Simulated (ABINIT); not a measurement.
# CsI (Pm-3m): a self-consistent loop beyond G0W0, cycle by cycle, part 2 of 2

Wanted: G0W0 and self-consistent gaps of CsI (Pm-3m), with the cost of the cycles.

ABINIT 10.8.3; LDA and many-body steps on it, plane waves. Known limits of the many-body steps: not at the basis limit; no spin-orbit coupling; coarse k mesh.

So far. Step 3 (Screening, 2×2×2 mesh, 71 bands, screening to 106.1 eV): Local fields lower ε∞ by 16 %. On a Γ-centred mesh this coarse the value itself is usually too large, while a short band sum pulls it down. Step 4 (G0W0): The gap on the mesh goes from 3.52 eV to 5.32 eV, a correction of +1.80 eV.

**5. evGW0, cycle 1**

This step: evGW0 on LDA, plane waves, norm-conserving pseudopotentials.

Contents of run.abi:

```
acell 3*1.0 Angstrom
rprim 
  4.566700000000 0.000000000000 0.000000000000
  0.000000000000 4.566700000000 0.000000000000
  0.000000000000 0.000000000000 4.566700000000
ntypat 2
znucl 55 53
natom 2
typat 1 2
xred 
  0.000000000000 0.000000000000 0.000000000000
  0.500000000000 0.500000000000 0.500000000000
pp_dirpath "pseudos"
pseudos "Cs.upf, I.upf"
ecut 31
ngkpt 2 2 2
nshiftk 1
shiftk 0 0 0
kptopt 1
chksymbreak 0
istwfk *1
occopt 1
irdwfk 1
optdriver 4
nband 71
gwcalctyp 10
ecutsigx 31
symsigma 1
nkptgw 4
kptgw 
  0.0000000000 0.0000000000 0.0000000000
  0.5000000000 0.0000000000 0.0000000000
  0.5000000000 0.5000000000 0.0000000000
  0.5000000000 0.5000000000 0.5000000000
bdgw 
  1 14
  1 14
  1 14
  1 14
ecuteps 3.9
irdscr 1
ppmodel 1
indata_prefix "in"
outdata_prefix "out"
tmpdata_prefix "tmp"
```

Command:

```sh
OMP_NUM_THREADS=1 mpirun -n 4 abinit run.abi > log
```

Numbers of over 12 decimals in the logs are rounded to 6 here.

The log of the run:

```text
.Version 10.8.3 of ABINIT. v10.8.2 released Aug 2026.

 Symmetries : space group Pm -3 m (#221); Bravais cP (primitive cubic)
[... echo of the input left out ...]
== DATASET  1 ==================================================================
-   mpi_nproc: 4, omp_nthreads: 1 (-1 if OMP is not activated)

--- !DatasetInfo
iteration_state: {dtset: 1, }
dimensions: {natom: 2, nkpt: 4, mband: 71, nsppol: 1, nspinor: 1, nspden: 1, mpw: 5400, }
cutoff_energies: {ecut:  31.0, pawecutdg:  -1.0, }
electrons: {nelect:   1.60000000E+01, charge:   0.00000000E+00, occopt:   1.00000000E+00, tsmear:   1.00000000E-02, }

 SIGMA: Calculation of the GW corrections

 Based on a program developped by R.W. Godby, V. Olevano, G. Onida, and L. Reining.
 Incorporated in ABINIT by V. Olevano, G.-M. Rignanese, and M. Torrent.
.Using double precision arithmetic ; gwpc =  8

[... cell and pseudopotentials left out ...]
--------------------------------------------------------------------------------

 ==== K-mesh for the wavefunctions ====
 Number of points in the irreducible wedge :     4
[... list of points left out ...]
 Together with 48 symmetry operations and time-reversal symmetry
 yields     8 points in the full Brillouin Zone.

 ==== Q-mesh for screening function ====
 Number of points in the irreducible wedge :     4
[... list of points left out ...]
 Together with 48 symmetry operations and time-reversal symmetry
 yields     8 points in the full Brillouin Zone.

 vcoul_init : cutoff-mode = AUXILIARY_FUNCTION
 q-points for optical limit:   1
     1)      0.000010    0.000020    0.000030
 setmesh: FFT mesh size selected  =    45x   45x   45
          total number of points  =        91125

 Number of electrons calculated from density =   16.0000; Expected =   16.0000
[...]
kpoint     : [   0.500,    0.500,    0.000, ]
spin       : 1
KS_gap     :    4.002
QP_gap     :    5.735
Delta_QP_KS:    1.733
data: !SigmaeeData |
     Band     E_DFT   <VxcDFT>   E(N-1)  <Hhartree>   SigX  SigC[E(N-1)]    Z     dSigC/dE  Sig[E(N)]  DeltaE  E(N)_pert E(N)_diago
[...]
--- !SelfEnergy_ee
iteration_state: {dtset: 1, }
kpoint     : [   0.500,    0.500,    0.500, ]
spin       : 1
KS_gap     :    8.305
QP_gap     :   10.194
Delta_QP_KS:    1.890
data: !SigmaeeData |
     Band     E_DFT   <VxcDFT>   E(N-1)  <Hhartree>   SigX  SigC[E(N-1)]    Z     dSigC/dE  Sig[E(N)]  DeltaE  E(N)_pert E(N)_diago
[...]
13     8.968    -9.761     8.968    18.729    -4.815    -3.324     0.811    -0.234    -8.446     1.316    10.284    10.591
       14     8.968    -9.761     8.968    18.729    -4.815    -3.324     0.811    -0.234    -8.446     1.316    10.284    10.591

 New Fermi energy :        1.143243E-01 Ha ,    3.110924E+00 eV
 New Exchange energy :    -4.882145E+00 Ha ,   -1.328499E+02 eV

 === QP Band Gaps ===
  >>>> For spin  1
   Minimum direct gap =   5.8131 [eV], located at k-point      :   0.0000  0.0000  0.0000
   Fundamental gap    =   5.7206 [eV], Top of valence bands at :   0.5000  0.5000  0.0000
                                       Bottom of conduction at :   0.0000  0.0000  0.0000

 writing QP data on file : out_QPS

 Convergence of QP corrections
 >>>>> For spin  1 <<<<<
.  kptgw no:  1; Maximum DeltaE = (   1.349   0.005) for band index: 13
.  kptgw no:  2; Maximum DeltaE = (   1.305   0.000) for band index: 14
.  kptgw no:  3; Maximum DeltaE = (  -1.415  -0.081) for band index:  4
.  kptgw no:  4; Maximum DeltaE = (   1.170   0.653) for band index:  1

== END DATASET(S) ==============================================================
================================================================================

 -outvars: echo values of variables after computation  --------
           etotal      0.0000000000E+00
            nband          71
             nkpt           4
          spgroup         221
 [... the other variables as echoed above ...]

 Calculation completed.
```

Run time: 20 s. Hardware: 4 MPI ranks of Intel Xeon Platinum 8375C at 2.90GHz (Ice Lake), shared host; peak memory 0.79 GiB; 77 s of CPU time.

This step gave:

```yaml
quasiparticle_gap_on_the_mesh: 5.72 eV
gap_of_the_density_functional_on_the_mesh: 3.524 eV
k_of_the_valence_top: 0.5, 0.5, 0
k_of_the_conduction_bottom: 0, 0, 0
z_at_the_valence_top: 0.799
z_at_the_conduction_bottom: 0.835
least_direct_quasiparticle_gap_on_the_computed_points: 5.813 eV
```

Against G0W0 in ABINIT (2×2×2 mesh, 71 bands, screening to 106.1 eV, Godby-Needs plasmon pole), the gap moves by +0.397 eV. This first cycle still uses the starting levels; it takes the full correction, at all points of the mesh, and its linearised value is 5.323 eV.

**6. evGW0, cycle 2**

The corrected levels of the last cycle go back in.

run.abi: that of step 5 with these lines changed.

```diff
@@ -42,2 +42,3 @@
 ppmodel 1
+irdqps 1
 indata_prefix "in"
```

The log of the run:

```text
.Version 10.8.3 of ABINIT. v10.8.2 released Aug 2026.

 Symmetries : space group Pm -3 m (#221); Bravais cP (primitive cubic)
[... echo of the input left out ...]
== DATASET  1 ==================================================================
-   mpi_nproc: 4, omp_nthreads: 1 (-1 if OMP is not activated)

--- !DatasetInfo
iteration_state: {dtset: 1, }
dimensions: {natom: 2, nkpt: 4, mband: 71, nsppol: 1, nspinor: 1, nspden: 1, mpw: 5400, }
cutoff_energies: {ecut:  31.0, pawecutdg:  -1.0, }
[...]
.  kptgw no:  2; Maximum DeltaE = (  -1.114   0.037) for band index:  1
.  kptgw no:  3; Maximum DeltaE = (  -0.982   0.108) for band index:  1
.  kptgw no:  4; Maximum DeltaE = (  -1.260  -0.107) for band index:  1

== END DATASET(S) ==============================================================
================================================================================

 -outvars: echo values of variables after computation  --------
           etotal      0.0000000000E+00
            nband          71
             nkpt           4
          spgroup         221
 [... the other variables as echoed above ...]

 Calculation completed.
```

Wall time 21 s (4 MPI ranks); peak memory 0.8 GiB; 83 s of CPU time.

This step gave:

* quasiparticle gap on the mesh: 5.61 eV
* gap of the density functional on the mesh: 3.524 eV
* k of the valence top: 0.5, 0.5, 0
* k of the conduction bottom: 0, 0, 0
* least direct quasiparticle gap on the computed points: 5.701 eV

Against the cycle before, the gap moves by −0.110 eV.

**7. evGW0, cycle 3**

run.abi is that of step 6.

The log of the run:

```text
.Version 10.8.3 of ABINIT. v10.8.2 released Aug 2026.

 Symmetries : space group Pm -3 m (#221); Bravais cP (primitive cubic)
[... echo of the input left out ...]
== DATASET  1 ==================================================================
-   mpi_nproc: 4, omp_nthreads: 1 (-1 if OMP is not activated)

--- !DatasetInfo
iteration_state: {dtset: 1, }
dimensions: {natom: 2, nkpt: 4, mband: 71, nsppol: 1, nspinor: 1, nspden: 1, mpw: 5400, }
cutoff_energies: {ecut:  31.0, pawecutdg:  -1.0, }
[...]
.  kptgw no:  2; Maximum DeltaE = (   0.269   0.053) for band index:  1
.  kptgw no:  3; Maximum DeltaE = (   0.029   0.423) for band index:  1
.  kptgw no:  4; Maximum DeltaE = (  -0.199  -0.050) for band index:  2

== END DATASET(S) ==============================================================
================================================================================

 -outvars: echo values of variables after computation  --------
           etotal      0.0000000000E+00
            nband          71
             nkpt           4
          spgroup         221
 [... the other variables as echoed above ...]

 Calculation completed.
```

Wall time 19 s (4 MPI ranks); peak memory 0.81 GiB; 74 s of CPU time.

Numbers from this step:

```
quasiparticle gap on the mesh                         : 5.612 eV
gap of the density functional on the mesh             : 3.524 eV
k of the valence top                                  : 0.5, 0.5, 0
k of the conduction bottom                            : 0, 0, 0
least direct quasiparticle gap on the computed points : 5.704 eV
```

Against the cycle before, the gap moves by +0.002 eV.

**8. The runs together**

Times are wall times on 4 MPI ranks of Intel Xeon Platinum 8375C at 2.90GHz (Ice Lake), shared host, good to a factor of about two. A run's time includes the screening step that it read.

```
           run   mesh  bands  screening cutoff (eV)  DFT gap (eV)  gap on the mesh (eV)  direct (eV)  ε∞ used  time
          G0W0  2×2×2     71                  106.1         3.524                 5.323        5.415     4.38  13 s
evGW0, cycle 1  2×2×2     71                  106.1         3.524                 5.720        5.813     4.38  26 s
evGW0, cycle 2  2×2×2     71                  106.1         3.524                 5.610        5.701     4.38  27 s
evGW0, cycle 3  2×2×2     71                  106.1         3.524                 5.612        5.704     4.38  25 s
```

**9. Summary of results**

```json
{
 "G0W0": "5.323 eV",
 "evGW0, cycle 1": "5.720 eV",
 "evGW0, cycle 2": "5.610 eV",
 "evGW0, cycle 3": "5.612 eV",
 "known limits": "not at the basis limit; no spin-orbit coupling; coarse k mesh"
}
```

What this shows: Only the bands that the input lists are updated; the others, empty or deep, keep the functional's energies or take a rigid shift. evGW0 ends at 5.61 eV, +0.29 eV from G0W0, after 3 cycles that took 59 s beside the first screening; the last moved the gap by 0.002 eV. The first cycle of evGW0 takes the full correction, without the factor Z, so it overshoots the one-shot value. Bands and cutoff are finite, so the gap is not at the basis limit. The miss can reach some tenths of an eV and take either sign; the mesh is an error of its own. The 2×2×2 mesh is coarse for this cell, which bears on the long-range parts of exchange and screening. The many-body steps are scalar-relativistic: spin-orbit coupling is not in them.

[Paths, hosts, dates, memory and timing lines, banners, echoed tables and standing remarks are left out of the program output.]

[Logs are printed without paths, hosts, clocks, repeated set-up lines and the standing remarks that a program may print on its own settings, such as how far it seeks lower states.]

[Runs of the session that timed out or met a known fault of the program may be left out.]

[Hosts, paths, dates, database ids (printed as entryN), source tags and the programs' standing remarks are cut or masked in the printed files.]

[G0W0 gaps are taken among the corrected bands and points alone; a level outside them can change the order at an edge.]

[Where the unnamed code stands beside ABINIT at settings called matched, ABINIT's density can come from a denser mesh and the files from another edition; pairs whose starting gaps differed by over 0.03 eV were left out, so agreement reads better than it is.]
